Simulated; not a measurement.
# What other settings do to the phonons of BaS (Fm-3m), part 3 of 3

Wanted: the effect of changed and faulty phonon settings on BaS (Fm-3m).

DFT LDA, scalar-relativistic, plane waves, PAW; PAW set soft_1.

So far, highest frequency on the path or at a solved wavevector (cm⁻¹): 254 in steps 3, 5 and 6.

## Step 7: Test: Gaussian smearing 0.3 eV

The change under test: Gaussian smearing 0.3 eV. Smearing changes how the states near the Fermi level or the gap screen a displacement. Against the base run the input also has a 2×2×2 q mesh and no typed dielectric and Born tensors.

File input.yaml:

```yaml
crystal:
  lattice:
    - [0.0, 3.1357693427, 3.1357693427]
    - [3.1357693427, 0.0, 3.1357693427]
    - [3.1357693427, 3.1357693427, 0.0]
  atoms:
    - { symbol: Ba, position: [0.0, 0.0, 0.0] }
    - { symbol: S, position: [0.5, 0.5, 0.5] }
kpoints:
  mp_grid: { grid: [8, 8, 8] }
hamiltonian:
  xc: lda
  pseudopotentials: { kind: paw, paw: { folder: soft_1 }, xc_functional: pbe }
scf:
  occupations: { method: gaussian, width: 0.3 }
output:
  eigenvalues: true
phonons:
  method: dfpt
  qmesh: [2, 2, 2]
  temperatures: { t_max: 1000, t_step: 50 }
  qpath:
    path:
      - [[0.0, 0.0, 0.0], [0.5, 0.0, 0.5], [0.625, 0.25, 0.625]]
      - [[0.375, 0.375, 0.75], [0.0, 0.0, 0.0], [0.5, 0.5, 0.5], [0.5, 0.25, 0.75], [0.5, 0.0, 0.5]]
    npoints: 10
```

Launch:

```bash
dft run input.yaml --threads 4 --pin off --max-ram 10240MiB --backend cpu --events-out ev --progress --plain --runs-dir out
```

Numbers of over 12 decimals in the logs are rounded to 6 here.

The program printed:

```text
[...]
Crystal: 2 atoms, lattice volume = 61.668 Å³
Basis set: ecut = 420 eV, 1243 PW (Γ), exchange–correlation on 60×60×60 points (8 copies of the dense FFT grid, shifted against one another)
Bands: 12, of which v1, the nominal top of the filled ones, is band 8 counted from 1 (7 counted from 0)
Symmetry: 48 space group operations
k-points: 29 of 512
[...]
SCF iter   1: F=—  HF=-6653.776213 eV  |F-HF|=—  |Δ(HF+E_count)|=         —  Δρ=2.24e-2  dr2=5.44e-1  ethr=3.10e-3  ⟨swp⟩=8.8  Hψ=2700  notcnv=0
[...]
SCF iter   9: F=-6653.580400 eV  HF=-6653.580400 eV  |F-HF|=0.00e0  |Δ(HF+E_count)|=  5.46e-12  Δρ=8.32e-9  dr2=5.28e-14  ethr=1.00e-12  ⟨swp⟩=6.8  Hψ=1785  notcnv=0
SCF 1 converged in 9 iterations: F = -6653.580400 eV  dr2 = 5.28e-14
[...]
SCF iter   6: F=-6653.580400 eV  HF=-6653.580400 eV  |F-HF|=3.64e-12  |Δ(HF+E_count)|=  3.64e-12  Δρ=1.88e-7  dr2=9.67e-12  ethr=1.00e-12  ⟨swp⟩=1.5  Hψ=683  notcnv=0
SCF 2 converged in 6 iterations: F = -6653.580400 eV  dr2 = 9.67e-12
k-points: 59 of 512 (irreducible under 8 space group operations, time reversal used)
[...]
SCF iter   3: F=-6653.580400 eV  HF=-6653.580400 eV  |F-HF|=5.73e-11  |Δ(HF+E_count)|=  9.82e-11  Δρ=5.20e-7  dr2=9.92e-11  ethr=1.00e-12  ⟨swp⟩=5.4  Hψ=4802  notcnv=0
SCF 3 converged in 3 iterations: F = -6653.580400 eV  dr2 = 9.92e-11
[...]
SCF converged after 9 iterations
Free energy (F): -6653.580400 eV
[...]
Internal energy: -6653.580399 eV  (E = F + TS)
E sigma→0 (E₀):  -6653.580399 eV
Entropy (-TS):   -0.000000 eV (-0.000 meV/atom)
Fermi energy:    7.062935 eV
[...]
--- Band table (eV; the first three rows and the last of 29) ---
  k-point 0: bands = [... 4 lower, -4.2567, 6.0832, 6.0832, 6.0832, 9.7506, 9.9016, 9.9016, 9.9016]
  k-point 1: bands = [... 4 lower, -3.7925, 5.6475, 5.8625, 5.8625, 9.8745, 10.1384, 10.1384, 10.3815]
  k-point 2: bands = [... 4 lower, -3.2432, 4.8651, 5.4270, 5.4270, 10.0640, 10.8053, 10.8053, 11.6474]
  k-point 28: bands = [... 4 lower, -3.4276, 4.9102, 5.6828, 5.6828, 10.2578, 10.2578, 12.6337, 13.1119]
[...]
ASR residual: 1.035e-5 → 0.000e0 eV/Å²; symmetrization residual: 3.485e-6 eV/Å²
  ASR residual per site (eV/Å²): 1.03e-5 4.57e-6
  Γ frequencies (cm⁻¹): 0.00 0.00 0.00 151.42 151.42 151.42
[...]
ε∞ (high-frequency dielectric tensor):
        5.123910    -0.000000    -0.000000
        0.000000     5.123910    -0.000000
        0.000000    -0.000000     5.123910
[...]
Born effective charges Z* (e; rows j = field, columns β = displacement):
    site 0:
         2.63079    0.00000   -0.00000
        -0.00000    2.63079   -0.00000
         0.00000    0.00000    2.63079
    site 1:
        -2.63079   -0.00000    0.00000
         0.00000   -2.63079    0.00000
         0.00000   -0.00000   -2.63079
  Z* charge neutrality: 3.142e-5 e pre-enforcement
[...]
optical modes at Γ without the LO–TO term, one row a degenerate level:
      ω (cm⁻¹)  modes    IR ((D/Å)²/amu)
        151.42      3            18.4296
  optical modes at Γ + LO–TO along q̂ = [1.0000, 0.0000, 0.0000]:
      ω (cm⁻¹)  modes    IR ((D/Å)²/amu)
        151.42      2            12.2864
        253.76      1             6.1432
  optical modes at Γ + LO–TO along q̂ = [0.0000, 1.0000, 0.0000]:
      ω (cm⁻¹)  modes    IR ((D/Å)²/amu)
        151.42      2            12.2864
        253.76      1             6.1432
  optical modes at Γ + LO–TO along q̂ = [0.0000, 0.0000, 1.0000]:
      ω (cm⁻¹)  modes    IR ((D/Å)²/amu)
        151.42      2            12.2864
        253.76      1             6.1432
--- Phonons (arbitrary-q DFPT): 3 irreducible q on the 2×2×2 mesh ---
[...]
interpolated dispersion: 63 rows × 6 modes
[...]
```

Wall time 11 s (4 threads of AMD EPYC 9R14 (Zen 4), shared host); peak memory 0.7 GiB.

This step gave:

```
sum-rule residual before enforcement                    : 1.03e-5 eV/Å²
miss of the charge sum rule                             : 3.14e-5 e
highest frequency on the path or at a solved wavevector : 253.8 cm⁻¹
mean high-frequency dielectric constant                 : 5.124
top of the zone-centre spectrum with the field          : 253.8 cm⁻¹
```

Frequencies (cm⁻¹) solved at each irreducible wavevector; negative means imaginary. Frequencies by wavevector, by row:

```
q in reciprocal lattice units  star  mode 1  mode 2  mode 3  mode 4  mode 5  mode 6
                        0 0 0     1       0       0       0   151.4   151.4   151.4
                     0 0 -0.5     4    77.8    77.8   137.1   173.5   173.5   228.1
                  0 -0.5 -0.5     3    62.9    62.9   105.5   160.3   160.3   177.9
```

Without the LO-TO term. Patterns of degenerate modes are one choice out of their space. Modes at Γ, with each element's share of the kinetic energy:

```
mode  frequency (cm⁻¹)  symmetry  Ba %  S %
   1               0.0  acoustic    81   19
   2               0.0  acoustic    81   19
   3               0.0  acoustic    81   19
   4             151.4       T1u    19   81
   5             151.4       T1u    19   81
   6             151.4       T1u    19   81
```

With Gaussian smearing 0.3 eV the modes at Γ move by less than 0.1 cm⁻¹.

## Step 8: Results

| Item | Value |
| --- | --- |
| highest optical mode at the zone centre (no LO-TO term), base | 151 cm⁻¹ |
| lowest optical zone-centre mode, base | 151 cm⁻¹ |
| highest optical mode at the zone centre (no LO-TO term), a typed displacement of 0.08 Å | 152 cm⁻¹ |
| lowest optical zone-centre mode, a typed displacement of 0.08 Å | 152 cm⁻¹ |
| highest optical mode at the zone centre (no LO-TO term), coarser exchange-correlation grid | 151 cm⁻¹ |
| lowest optical zone-centre mode, coarser exchange-correlation grid | 151 cm⁻¹ |
| highest optical mode at the zone centre (no LO-TO term), Gaussian smearing 0.3 eV | 151 cm⁻¹ |
| lowest optical zone-centre mode, Gaussian smearing 0.3 eV | 151 cm⁻¹ |

What this shows: With finite displacements in a 3×3×3 supercell the run was refused at the start: a supercell that doesn't divide the k mesh. With finite displacements and a typed displacement of 0.08 Å in place of linear response, the modes at Γ move by up to 0.1 cm⁻¹. The program judged the typed step too long and went on with 0.02 Å, as its log says. With coarser exchange-correlation grid the modes at Γ move by less than 0.1 cm⁻¹. With Gaussian smearing 0.3 eV the modes at Γ move by less than 0.1 cm⁻¹. Spin-orbit coupling is left out, which can matter for the heavy elements here. The PAW files were made for PBE and serve the other functionals too. These are harmonic frequencies at zero temperature: anharmonic shifts, linewidths and thermal expansion are left out.

[Logs are printed without paths, hosts, clocks, repeated set-up lines and the standing remarks that a program may print on its own settings, such as how far it seeks lower states.]

[Hosts, paths, dates, database ids (printed as entryN), source tags and the programs' standing remarks are cut or masked in the printed files.]
